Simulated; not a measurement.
Entries from a set of simulations; values are calculated unless marked as measured.

**Dielectric function and optical constants of TiAg2P2 (model structure)**

It takes space group P-3m1 (No. 164, trigonal). The conventional cell has a = 3.856 Å, b = 3.856 Å, c = 6.802 Å, α = 90.00°, β = 90.00°, γ = 120.00°. Nearest to Ag lie 4 P at 2.52 to 2.98 Å and 3 Ag at 2.86 Å. Ti has 6 P at 2.59 Å nearest. Nearest to P lie 4 Ag at 2.52 to 2.98 Å and 3 Ti at 2.59 Å. Farther neighbours are not listed.

```xyz
5
Lattice="3.8558 0.0000 0.0000 -1.9279 3.3392 0.0000 0.0000 0.0000 6.8018" Properties=species:S:1:pos:R:3 pbc="T T T"
Ag    0.0000    2.2262    4.2969
Ag    1.9279    1.1131    2.5049
Ti    0.0000    0.0000    0.0000
P     0.0000    2.2262    1.3164
P     1.9279    1.1131    5.4854
```

| Item | Value |
| --- | --- |
| method | DFT, PBE, plane-wave PAW, default files, scalar-relativistic, independent-particle optical response without local fields (and 2 further levels or steps) |
| program | unnamed code |
| settings of one run | response mesh 12×12×6, line width 0.2 eV, carrier damping 0.1 eV, cutoff 420 eV, Fermi-Dirac occupations, smearing width 0.05 eV, geometry relaxed |
| cost | 3 runs, 6.4 min in all on 4 threads of Intel Xeon Platinum 8488C (Sapphire Rapids), shared host (the runs of this entry) |
| notes | The structure was built from a prototype and need not be the compound’s stable phase. The program’s warnings: optics on partly filled bands. The Fermi-Dirac width of 0.05 eV acts as an electron temperature of 580 K in the carriers’ term. In the base run ε includes the program’s bounded estimate of what the bands above those summed add. Along x the bare Drude plasma energy is 1.5 eV; Re ε first rises through zero at 0.17 eV, far lower, because interband transitions screen the carriers. Im ε is 49 there, so the loss peak at that energy is weak. |
| gap on the path | 0 eV |
| main peak of the optical conductivity above 1 eV, first axis | 2.54 eV |
| Drude plasma energy, first axis | 1.51 eV |
| centre of weight of the strongest loss peak in the window, first axis | 17.4 eV |

At this level (PBE, independent particles) TiAg2P2 is a metal with a Drude plasma energy of 1.5 eV along x, 1.5 eV along y and 2.1 eV along z; it reflects 53 % at 550 nm for E ∥ x. The cell grew by 9.0 % in volume.

[Logs are printed without paths, hosts, clocks, repeated set-up lines and the standing remarks that a program may print on its own settings, such as how far it seeks lower states.]

[Hosts, paths, dates, database ids (printed as entryN), source tags and the programs' standing remarks are cut or masked in the printed files.]
